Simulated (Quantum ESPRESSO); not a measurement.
# TiS2: which shell does photoemission see at 21.2 and 40.8 eV? (PBE)

The valence band of TiS2 mixes several shells. Work out by hand which one leads the spectrum's area at each photon energy.

Filled states come from the projected DOS of Quantum ESPRESSO 7.5 (PBE, plane waves); cross sections σ and asymmetry parameters β are those of free atoms in a Dirac–Hartree–Slater calculation. A shell's area is states × σ × angular factor, which is 1 + β·P₂(cos θ) for linear light, with θ = 0° from the polarisation and P₂ = 1.000.

**At 21.2 eV** (states counted from 11.0 eV below the zero; other shells add 0.092 to the products' sum of 34.6):

| shell | filled states a cell | cross section (Mb an electron) | β | angular factor | product | share by hand (%) | share in the simulated spectrum (%) |
| --- | --- | --- | --- | --- | --- | --- | --- |
| Ti 3d | 2.19 | 2.54 | 0.16 | 1.16 | 6.47 | 19 | 19 |
| S 3s | 0.21 | 0 | 0.00 | 1.00 | 0 | 0 | 0 |
| S 3p | 9.10 | 1.08 | 1.85 | 2.85 | 28 | 81 | 81 |

**At 40.8 eV** (states counted from 15.5 eV below the zero; other shells add 0.1 to the products' sum of 10.9):

| shell | filled states a cell | cross section (Mb an electron) | β | angular factor | product | share by hand (%) | share in the simulated spectrum (%) |
| --- | --- | --- | --- | --- | --- | --- | --- |
| Ti 3d | 2.32 | 1.95 | 0.56 | 1.56 | 7.06 | 65 | 65 |
| S 3s | 3.71 | 0.21 | 2.00 | 3.00 | 2.34 | 22 | 22 |
| S 3p | 9.18 | 0.136 | 0.09 | 1.09 | 1.37 | 13 | 13 |

S 3p leads at 21.2 eV and Ti 3d at 40.8 eV. Between the two energies σ of S 3p changes by a factor 0.13 and that of Ti 3d by 0.77, so their ratio moves 6.1-fold in favour of the second. The simulated spectrum uses the same rule on the energy-resolved DOS, so the two share columns agree within a few points.

Only crystals where the two columns agree within 4 points and the lead is clear are worked in this form. Free-atom cross sections ignore the solid's final states, no escape depth or background enters, and the count of states a shell hangs on the projection.

Measured cost of this study's runs, whether or not they are used above (PBE, TiS2, 3 atoms, k-mesh 12×12×6, cutoff 544.2 eV), all on 4 MPI ranks of Intel Xeon Platinum 8488C (Sapphire Rapids), shared host:

| program | run | wall time |
| --- | --- | --- |
| Quantum ESPRESSO's pw.x | SCF | 10 s |
| Quantum ESPRESSO's projwfc.x | projections | 1.6 s |

Each time is that of one step. Some steps read the files of earlier runs, which need not all be listed here.
